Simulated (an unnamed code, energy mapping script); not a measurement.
**CrCuSe2: exchange couplings from total energies**

Aim: the exchange couplings of CrCuSe2 from the energies of a few collinear orders, and the ordering temperature that they give.

Method: PBE with U = 3.5 eV on Cr d and U = 6 eV on Cu d, ortho-atomic projectors; plane waves, U on orthogonalised atomic orbitals unless named otherwise, collinear spin, no spin–orbit coupling, in the unnamed code.

Most raw output is cut from this account.

## 1. The starting structure

Symmetry: R3m, No. 160, trigonal system. Conventional cell: a = 3.676 Å, b = 3.676 Å, c = 19.370 Å, α = 90.00°, β = 90.00°, γ = 120.00°. Cr has 6 Se at 2.54 Å nearest. Nearest to Cu lie 4 Se at 2.27 to 2.54 Å. Nearest to Se lie 1 Cu at 2.27 Å and 3 Cr at 2.54 Å. Nearest to Se lie 3 Cu at 2.54 Å and 3 Cr at 2.54 Å. Farther neighbours and most contacts between anions are not listed.

The U corrects the self-interaction that lets semilocal functionals spread d and f electrons too far. Its value here is typed, not computed.

## 2. Which atoms carry moments

One run in the crystal's own cell, under PBE with U = 3.15 eV on Cr d and U = 5.4 eV on Cu d, ortho-atomic projectors, shows which elements keep a moment. Transition or f elements with 0.3 μB or more enter the spin model; moments induced on other atoms do not.

Contents of input.yaml:

```yaml
crystal:
  lattice:
    - [1.838, 1.061169795, 6.456666667]
    - [-1.838, 1.061169795, 6.456666667]
    - [0.0, -2.12233959, 6.456666667]
  atoms:
    - { symbol: Cr, position: [0.0, 0.0, 0.0], spin: 3.0 }
    - { symbol: Cu, position: [0.144, 0.144, 0.144], spin: 1.0 }
    - { symbol: Se, position: [0.261, 0.261, 0.261] }
    - { symbol: Se, position: [0.739, 0.739, 0.739] }
magnetization:
  spin_polarized: true
kpoints:
  mp_grid: { grid: [8, 8, 8] }
hamiltonian:
  xc: pbe
  hubbard:
    sites:
      - { species: Cr, l: d, u_eff: 3.15 }
      - { species: Cu, l: d, u_eff: 5.4 }
    projectors: ortho-atomic
scf:
  occupations: { method: fermi_dirac, width: 0.05 }
output:
  eigenvalues: true
```

Command:

```console
$ dft run input.yaml --threads 4 --pin off --max-ram 8192MiB --backend cpu --events-out ev --progress --plain --runs-dir out
```

Elapsed: 18 s, on 4 threads of Arm Neoverse V2, shared host; peak memory 0.62 GiB; 70 s of CPU time.

Spin moment in the sphere by atom:

| atom | spin moment in the sphere (μB) |
| --- | --- |
| Cr1 | 3.13 |
| Cu2 | -0.03 |
| Se3 | -0.17 |
| Se4 | -0.12 |

The run ends ferromagnetic; Cr carries the moments.

## 3. Seed run in the crystal's own cell

A corrected shell can settle in several orbital fillings. One parallel run, with an occupation width a fifth wider than the orders use, therefore is to supply the occupation matrices. All orders start from them.

Contents of input.yaml:

```yaml
crystal:
  lattice:
    - [1.838, 1.061169795, 6.456666667]
    - [-1.838, 1.061169795, 6.456666667]
    - [0.0, -2.12233959, 6.456666667]
  atoms:
    - { symbol: Cr, position: [0.0, 0.0, 0.0], spin: 3.0 }
    - { symbol: Cu, position: [0.144, 0.144, 0.144] }
    - { symbol: Se, position: [0.261, 0.261, 0.261] }
    - { symbol: Se, position: [0.739, 0.739, 0.739] }
magnetization:
  spin_polarized: true
kpoints:
  mp_grid: { grid: [11, 11, 11] }
hamiltonian:
  xc: pbe
  hubbard:
    sites:
      - { species: Cr, l: d, u_eff: 3.5 }
      - { species: Cu, l: d, u_eff: 6.0 }
    projectors: ortho-atomic
scf:
  occupations: { method: fermi_dirac, width: 0.06 }
output:
  eigenvalues: true
```

Elapsed: 48 s, on 4 threads; peak memory 0.96 GiB.

Read from the output:

```yaml
final_state: ferromagnetic
electrons_in_the_corrected_shells: 4.762, 9.893 e
largest_moment: 3.163 μB
```

## 4. Parallel start in cell A (8 atoms)

The parallel order is the zero of energy for this cell and mesh.

Contents of input.yaml:

```yaml
crystal:
  lattice:
    - [-1.838, 3.183509385, 0.0]
    - [-5.514, -3.183509385, 0.0]
    - [1.838, 1.061169795, 6.456666667]
  atoms:
    - { symbol: Cr, position: [0.5, 0.5, 0.0], spin: 3.0 }
    - { symbol: Cr, position: [0.0, 0.0, 0.0], spin: 3.0 }
    - { symbol: Cu, position: [0.5, 0.644, 0.432] }
    - { symbol: Cu, position: [0.0, 0.144, 0.432] }
    - { symbol: Se, position: [0.5, 0.761, 0.783] }
    - { symbol: Se, position: [0.0, 0.261, 0.783] }
    - { symbol: Se, position: [0.5, 0.239, 0.217] }
    - { symbol: Se, position: [0.0, 0.739, 0.217] }
magnetization:
  spin_polarized: true
kpoints:
  mp_grid: { grid: [10, 6, 6] }
hamiltonian:
  xc: pbe
  hubbard:
    sites:
      - { species: Cr, l: d, u_eff: 3.5 }
      - { species: Cu, l: d, u_eff: 6.0 }
      - { site: 0, l: d, u_eff: 3.5, starting_ns: [{ spin: up, occupation_matrix: cr1_major }, { spin: down, occupation_matrix: cr1_minor }] }
      - { site: 1, l: d, u_eff: 3.5, starting_ns: [{ spin: up, occupation_matrix: cr1_major }, { spin: down, occupation_matrix: cr1_minor }] }
      - { site: 2, l: d, u_eff: 6.0, starting_ns: [{ spin: up, occupation_matrix: cu2_major }, { spin: down, occupation_matrix: cu2_minor }] }
      - { site: 3, l: d, u_eff: 6.0, starting_ns: [{ spin: up, occupation_matrix: cu2_major }, { spin: down, occupation_matrix: cu2_minor }] }
    projectors: ortho-atomic
    occupation_matrices:
      cr1_major:
        matrix:
          - [0.986, 0.0, 0.0, 0.0, 0.0]
          - [0.0, 0.708, 0.0, 0.0, 0.186]
          - [0.0, 0.0, 0.708, 0.186, 0.0]
          - [0.0, 0.0, 0.186, 0.865, 0.0]
          - [0.0, 0.186, 0.0, 0.0, 0.865]
      cr1_minor:
        matrix:
          - [0.061, 0.0, 0.0, 0.0, 0.0]
          - [0.0, 0.174, 0.0, 0.0, -0.082]
          - [0.0, 0.0, 0.174, -0.082, 0.0]
          - [0.0, 0.0, -0.082, 0.111, 0.0]
          - [0.0, -0.082, 0.0, 0.0, 0.111]
      cu2_major:
        matrix:
          - [0.982, 0.0, 0.0, 0.0, 0.0]
          - [0.0, 0.993, 0.0, 0.0, -0.002]
          - [0.0, 0.0, 0.993, -0.002, 0.0]
          - [0.0, 0.0, -0.002, 0.995, 0.0]
          - [0.0, -0.002, 0.0, 0.0, 0.995]
      cu2_minor:
        matrix:
          - [0.983, 0.0, 0.0, 0.0, 0.0]
          - [0.0, 0.985, 0.0, 0.0, -0.004]
          - [0.0, 0.0, 0.985, -0.004, 0.0]
          - [0.0, 0.0, -0.004, 0.992, 0.0]
          - [0.0, -0.004, 0.0, 0.0, 0.992]
scf:
  occupations: { method: fermi_dirac, width: 0.05 }
output:
  eigenvalues: true
  write_density: true
  write_potential: true
  elf: true
  volumetric_format: npy
```

Run time: 2.7 min. Hardware: 4 threads; peak memory 2.4 GiB; 11 min of CPU time.

Spin moment in the sphere by atom:

| atom | spin moment in the sphere (μB) |
| --- | --- |
| Cr1 | 3.16 |
| Cr2 | 3.16 |
| Cu3 | -0.03 |
| Cu4 | -0.03 |
| Se5 | -0.18 |
| Se6 | -0.18 |
| Se7 | -0.14 |
| Se8 | -0.14 |

The run ends ferromagnetic.

Spin density in the bc plane at fractional x = 0.000, with atoms of Cr and Cu and Se within 0.2 Å of it.

Ten even steps from '_' (-0.1 e/Å³) to '@' (4.4 e/Å³), each cell a mean:
```
**::____________________________::**
..______________________________..::
____________________________________
____________________________________
____________________________________
____________________________________
____________________________________
____________________________________
____________________________________
____________________________________
____________________________________
____________________________________
____________________________________
____________________________________
____________________________________
____________________________________
....________________________________
==--..____________________________::
@@++..__________________________..**
```
Columns run along b (6.4 Å), rows up along c (6.8 Å). Atoms in or near the plane, at fractional coordinates: Cr at (0.00, 0.00), Cu at (0.14, 0.43), Se at (0.26, 0.78), Se at (0.74, 0.22).

ELF in the bc plane at fractional x = 0.000, with atoms of Cr and Cu and Se within 0.2 Å of it. It is the smooth field of the valence electrons, not physical close to the nuclei.

Ten even steps from '0' (0.02) to '9' (0.93), each cell a mean:
```
952366653111111269
524777776200001146
148865687300001112
278722686200011111
478623775100001001
478777763000000000
367777641000000000
233333310000000000
111211110000000000
125531100000011111
148831100001245531
136421000013678751
122111000036888872
111110000157745774
211110000367413785
111110000477536873
442110001478778732
874110001367776325
984122221134542159
```
Columns run along b (6.4 Å), rows up along c (6.8 Å). Atoms in or near the plane, at fractional coordinates: Cr at (0.00, 0.00), Cu at (0.14, 0.43), Se at (0.26, 0.78), Se at (0.74, 0.22).

## 5. Order 2: compensated +−, cell A of 8 atoms

This order reverses 4 of the 6 neighbours at 3.68 Å, 4 of the 6 neighbours at 6.37 Å and 4 of the 6 neighbours at 6.80 Å, counted for an average magnetic atom.

input.yaml: that of step 4 with these lines changed.

```diff
@@ -7,3 +7,3 @@
     - { symbol: Cr, position: [0.5, 0.5, 0.0], spin: 3.0 }
-    - { symbol: Cr, position: [0.0, 0.0, 0.0], spin: 3.0 }
+    - { symbol: Cr, position: [0.0, 0.0, 0.0], spin: -3.0 }
     - { symbol: Cu, position: [0.5, 0.644, 0.432] }
@@ -25,3 +25,3 @@
       - { site: 0, l: d, u_eff: 3.5, starting_ns: [{ spin: up, occupation_matrix: cr1_major }, { spin: down, occupation_matrix: cr1_minor }] }
-      - { site: 1, l: d, u_eff: 3.5, starting_ns: [{ spin: up, occupation_matrix: cr1_major }, { spin: down, occupation_matrix: cr1_minor }] }
+      - { site: 1, l: d, u_eff: 3.5, starting_ns: [{ spin: up, occupation_matrix: cr1_minor }, { spin: down, occupation_matrix: cr1_major }] }
       - { site: 2, l: d, u_eff: 6.0, starting_ns: [{ spin: up, occupation_matrix: cu2_major }, { spin: down, occupation_matrix: cu2_minor }] }
```

It took 2.7 min on 4 threads; peak memory 2.4 GiB.

Spin moment in the sphere by atom:

| atom | spin moment in the sphere (μB) |
| --- | --- |
| Cr1 | 3.10 |
| Cr2 | -3.10 |
| Cu3 | 0.01 |
| Cu4 | -0.01 |
| Se5 | 0.05 |
| Se6 | -0.05 |
| Se7 | 0.04 |
| Se8 | -0.04 |

The run ends antiferromagnetic, 52.10 meV a magnetic atom above the parallel order of its cell (energies taken at zero occupation width, not the printed F).

Spin density in the bc plane at fractional x = 0.000, with atoms of Cr and Cu and Se within 0.2 Å of it.

Ten even steps from '0' (-4.4 e/Å³) to '9' (0.1 e/Å³), each cell a mean:
```
379999999999999973
899999999999999987
999999999999999999
999999999999999999
999999999999999999
999999999999999999
999999999999999999
999999999999999999
999999999999999999
999999999999999999
999999999999999999
999999999999999999
999999999999999999
999999999999999999
999999999999999999
999999999999999999
889999999999999999
568999999999999997
048999999999999983
```
Columns run along b (6.4 Å), rows up along c (6.8 Å). Atoms in or near the plane, at fractional coordinates: Cr at (0.00, 0.00), Cu at (0.14, 0.43), Se at (0.26, 0.78), Se at (0.74, 0.22).

ELF in the bc plane at fractional x = 0.000, with atoms of Cr and Cu and Se within 0.2 Å of it. It is the smooth field of the valence electrons, not physical close to the nuclei.

Ten even steps from '0' (0.02) to '9' (0.93), each cell a mean:
```
952366653111111269
524777776200001146
148865687300001112
278722676200011111
478623775100001001
478777763000000000
367777641000000000
233333310000000000
111211110000000000
125531100000011111
148831100001245531
136421000013678751
122111000036888872
111110000157745774
211110000367413785
111110000477536873
442110001478778732
874110001367776325
984122221134542159
```
Columns run along b (6.4 Å), rows up along c (6.8 Å). Atoms in or near the plane, at fractional coordinates: Cr at (0.00, 0.00), Cu at (0.14, 0.43), Se at (0.26, 0.78), Se at (0.74, 0.22).

## 6. Order 3: parallel, cell B of 12 atoms

The parallel order again, as the reference for this cell.

Contents of input.yaml:

```yaml
crystal:
  lattice:
    - [-5.514, -3.183509385, 0.0]
    - [-5.514, 3.183509385, 0.0]
    - [-1.838, -1.061169795, -6.456666667]
  atoms:
    - { symbol: Cr, position: [0.666666667, 0.666666667, 0.0], spin: 3.0 }
    - { symbol: Cr, position: [0.333333333, 0.333333333, 0.0], spin: 3.0 }
    - { symbol: Cr, position: [0.0, 0.0, 0.0], spin: 3.0 }
    - { symbol: Cu, position: [0.810666667, 0.666666667, 0.568] }
    - { symbol: Cu, position: [0.477333333, 0.333333333, 0.568] }
    - { symbol: Cu, position: [0.144, 0.0, 0.568] }
    - { symbol: Se, position: [0.927666667, 0.666666667, 0.217] }
    - { symbol: Se, position: [0.594333333, 0.333333333, 0.217] }
    - { symbol: Se, position: [0.261, 0.0, 0.217] }
    - { symbol: Se, position: [0.405666667, 0.666666667, 0.783] }
    - { symbol: Se, position: [0.072333333, 0.333333333, 0.783] }
    - { symbol: Se, position: [0.739, 0.0, 0.783] }
magnetization:
  spin_polarized: true
kpoints:
  mp_grid: { grid: [7, 7, 6] }
hamiltonian:
  xc: pbe
  hubbard:
    sites:
      - { species: Cr, l: d, u_eff: 3.5 }
      - { species: Cu, l: d, u_eff: 6.0 }
      - { site: 0, l: d, u_eff: 3.5, starting_ns: [{ spin: up, occupation_matrix: cr1_major }, { spin: down, occupation_matrix: cr1_minor }] }
      - { site: 1, l: d, u_eff: 3.5, starting_ns: [{ spin: up, occupation_matrix: cr1_major }, { spin: down, occupation_matrix: cr1_minor }] }
      - { site: 2, l: d, u_eff: 3.5, starting_ns: [{ spin: up, occupation_matrix: cr1_major }, { spin: down, occupation_matrix: cr1_minor }] }
      - { site: 3, l: d, u_eff: 6.0, starting_ns: [{ spin: up, occupation_matrix: cu2_major }, { spin: down, occupation_matrix: cu2_minor }] }
      - { site: 4, l: d, u_eff: 6.0, starting_ns: [{ spin: up, occupation_matrix: cu2_major }, { spin: down, occupation_matrix: cu2_minor }] }
      - { site: 5, l: d, u_eff: 6.0, starting_ns: [{ spin: up, occupation_matrix: cu2_major }, { spin: down, occupation_matrix: cu2_minor }] }
    projectors: ortho-atomic
    occupation_matrices:
      cr1_major:
        matrix:
          - [0.986, 0.0, 0.0, 0.0, 0.0]
          - [0.0, 0.708, 0.0, 0.0, 0.186]
          - [0.0, 0.0, 0.708, 0.186, 0.0]
          - [0.0, 0.0, 0.186, 0.865, 0.0]
          - [0.0, 0.186, 0.0, 0.0, 0.865]
      cr1_minor:
        matrix:
          - [0.061, 0.0, 0.0, 0.0, 0.0]
          - [0.0, 0.174, 0.0, 0.0, -0.082]
          - [0.0, 0.0, 0.174, -0.082, 0.0]
          - [0.0, 0.0, -0.082, 0.111, 0.0]
          - [0.0, -0.082, 0.0, 0.0, 0.111]
      cu2_major:
        matrix:
          - [0.982, 0.0, 0.0, 0.0, 0.0]
          - [0.0, 0.993, 0.0, 0.0, -0.002]
          - [0.0, 0.0, 0.993, -0.002, 0.0]
          - [0.0, 0.0, -0.002, 0.995, 0.0]
          - [0.0, -0.002, 0.0, 0.0, 0.995]
      cu2_minor:
        matrix:
          - [0.983, 0.0, 0.0, 0.0, 0.0]
          - [0.0, 0.985, 0.0, 0.0, -0.004]
          - [0.0, 0.0, 0.985, -0.004, 0.0]
          - [0.0, 0.0, -0.004, 0.992, 0.0]
          - [0.0, -0.004, 0.0, 0.0, 0.992]
scf:
  occupations: { method: fermi_dirac, width: 0.05 }
output:
  eigenvalues: true
```

The job ended after 4 min (4 threads; peak memory 3.9 GiB).

The run ends ferromagnetic. For each magnetic atom its energy differs from the parallel run of the first cell by -0.16 meV, an error that one common reference would have brought in.

## 7. Run 4 (uncompensated ++−; cell B, 12 atoms)

This order reverses 4 of the 6 neighbours at 3.68 Å, 0 of the 6 neighbours at 6.37 Å and 2.67 of the 6 neighbours at 6.80 Å, counted for an average magnetic atom.

input.yaml: that of step 6 with these lines changed.

```diff
@@ -8,3 +8,3 @@
     - { symbol: Cr, position: [0.333333333, 0.333333333, 0.0], spin: 3.0 }
-    - { symbol: Cr, position: [0.0, 0.0, 0.0], spin: 3.0 }
+    - { symbol: Cr, position: [0.0, 0.0, 0.0], spin: -3.0 }
     - { symbol: Cu, position: [0.810666667, 0.666666667, 0.568] }
@@ -30,3 +30,3 @@
       - { site: 1, l: d, u_eff: 3.5, starting_ns: [{ spin: up, occupation_matrix: cr1_major }, { spin: down, occupation_matrix: cr1_minor }] }
-      - { site: 2, l: d, u_eff: 3.5, starting_ns: [{ spin: up, occupation_matrix: cr1_major }, { spin: down, occupation_matrix: cr1_minor }] }
+      - { site: 2, l: d, u_eff: 3.5, starting_ns: [{ spin: up, occupation_matrix: cr1_minor }, { spin: down, occupation_matrix: cr1_major }] }
       - { site: 3, l: d, u_eff: 6.0, starting_ns: [{ spin: up, occupation_matrix: cu2_major }, { spin: down, occupation_matrix: cu2_minor }] }
```

The job ended after 4.1 min (4 threads; peak memory 3.9 GiB; 16 min of CPU time).

The run ends ferrimagnetic, 32.00 meV a magnetic atom above the parallel order of its cell.

## 8. Parallel start in cell C (8 atoms)

Contents of input.yaml:

```yaml
crystal:
  lattice:
    - [-3.676, 0.0, 0.0]
    - [0.0, 6.36701877, 0.0]
    - [1.838, -1.061169795, -6.456666667]
  atoms:
    - { symbol: Cr, position: [0.0, 0.0, 0.0], spin: 3.0 }
    - { symbol: Cr, position: [0.5, 0.5, 0.0], spin: 3.0 }
    - { symbol: Cu, position: [0.784, 0.928, 0.568] }
    - { symbol: Cu, position: [0.284, 0.428, 0.568] }
    - { symbol: Se, position: [0.6085, 0.8695, 0.217] }
    - { symbol: Se, position: [0.1085, 0.3695, 0.217] }
    - { symbol: Se, position: [0.8915, 0.6305, 0.783] }
    - { symbol: Se, position: [0.3915, 0.1305, 0.783] }
magnetization:
  spin_polarized: true
kpoints:
  mp_grid: { grid: [10, 6, 10] }
hamiltonian:
  xc: pbe
  hubbard:
    sites:
      - { species: Cr, l: d, u_eff: 3.5 }
      - { species: Cu, l: d, u_eff: 6.0 }
      - { site: 0, l: d, u_eff: 3.5, starting_ns: [{ spin: up, occupation_matrix: cr1_major }, { spin: down, occupation_matrix: cr1_minor }] }
      - { site: 1, l: d, u_eff: 3.5, starting_ns: [{ spin: up, occupation_matrix: cr1_major }, { spin: down, occupation_matrix: cr1_minor }] }
      - { site: 2, l: d, u_eff: 6.0, starting_ns: [{ spin: up, occupation_matrix: cu2_major }, { spin: down, occupation_matrix: cu2_minor }] }
      - { site: 3, l: d, u_eff: 6.0, starting_ns: [{ spin: up, occupation_matrix: cu2_major }, { spin: down, occupation_matrix: cu2_minor }] }
    projectors: ortho-atomic
    occupation_matrices:
      cr1_major:
        matrix:
          - [0.986, 0.0, 0.0, 0.0, 0.0]
          - [0.0, 0.708, 0.0, 0.0, 0.186]
          - [0.0, 0.0, 0.708, 0.186, 0.0]
          - [0.0, 0.0, 0.186, 0.865, 0.0]
          - [0.0, 0.186, 0.0, 0.0, 0.865]
      cr1_minor:
        matrix:
          - [0.061, 0.0, 0.0, 0.0, 0.0]
          - [0.0, 0.174, 0.0, 0.0, -0.082]
          - [0.0, 0.0, 0.174, -0.082, 0.0]
          - [0.0, 0.0, -0.082, 0.111, 0.0]
          - [0.0, -0.082, 0.0, 0.0, 0.111]
      cu2_major:
        matrix:
          - [0.982, 0.0, 0.0, 0.0, 0.0]
          - [0.0, 0.993, 0.0, 0.0, -0.002]
          - [0.0, 0.0, 0.993, -0.002, 0.0]
          - [0.0, 0.0, -0.002, 0.995, 0.0]
          - [0.0, -0.002, 0.0, 0.0, 0.995]
      cu2_minor:
        matrix:
          - [0.983, 0.0, 0.0, 0.0, 0.0]
          - [0.0, 0.985, 0.0, 0.0, -0.004]
          - [0.0, 0.0, 0.985, -0.004, 0.0]
          - [0.0, 0.0, -0.004, 0.992, 0.0]
          - [0.0, -0.004, 0.0, 0.0, 0.992]
scf:
  occupations: { method: fermi_dirac, width: 0.05 }
output:
  eigenvalues: true
```

Elapsed: 3.8 min, on 4 threads; peak memory 3.2 GiB.

The run ends ferromagnetic. For each magnetic atom its energy differs from the parallel run of the first cell by -0.01 meV, an error that one common reference would have brought in.

## 9. Compensated +− start in cell C (8 atoms)

This order reverses 4 of the 6 neighbours at 3.68 Å, 4 of the 6 neighbours at 6.37 Å and 2 of the 6 neighbours at 6.80 Å, counted for an average magnetic atom.

input.yaml: that of step 8 with these lines changed.

```diff
@@ -7,3 +7,3 @@
     - { symbol: Cr, position: [0.0, 0.0, 0.0], spin: 3.0 }
-    - { symbol: Cr, position: [0.5, 0.5, 0.0], spin: 3.0 }
+    - { symbol: Cr, position: [0.5, 0.5, 0.0], spin: -3.0 }
     - { symbol: Cu, position: [0.784, 0.928, 0.568] }
@@ -25,3 +25,3 @@
       - { site: 0, l: d, u_eff: 3.5, starting_ns: [{ spin: up, occupation_matrix: cr1_major }, { spin: down, occupation_matrix: cr1_minor }] }
-      - { site: 1, l: d, u_eff: 3.5, starting_ns: [{ spin: up, occupation_matrix: cr1_major }, { spin: down, occupation_matrix: cr1_minor }] }
+      - { site: 1, l: d, u_eff: 3.5, starting_ns: [{ spin: up, occupation_matrix: cr1_minor }, { spin: down, occupation_matrix: cr1_major }] }
       - { site: 2, l: d, u_eff: 6.0, starting_ns: [{ spin: up, occupation_matrix: cu2_major }, { spin: down, occupation_matrix: cu2_minor }] }
```

Elapsed: 4.5 min, on 4 threads; peak memory 3.3 GiB.

The run ends antiferromagnetic, 43.13 meV a magnetic atom above the parallel order of its cell.

(Part 1 of 2 ends here.)

[Logs and program files are shortened in this print: banners, set-up blocks, solver, clock and traceback lines can be left out without a mark of their own.]

[Logs are printed without paths, hosts, clocks, repeated set-up lines and the standing remarks that a program may print on its own settings, such as how far it seeks lower states.]

[Hosts, paths, dates, database ids (printed as entryN), source tags and the programs' standing remarks are cut or masked in the printed files.]

[Where a cell is said to come from a database of computed structures, the database is the Materials Project.]
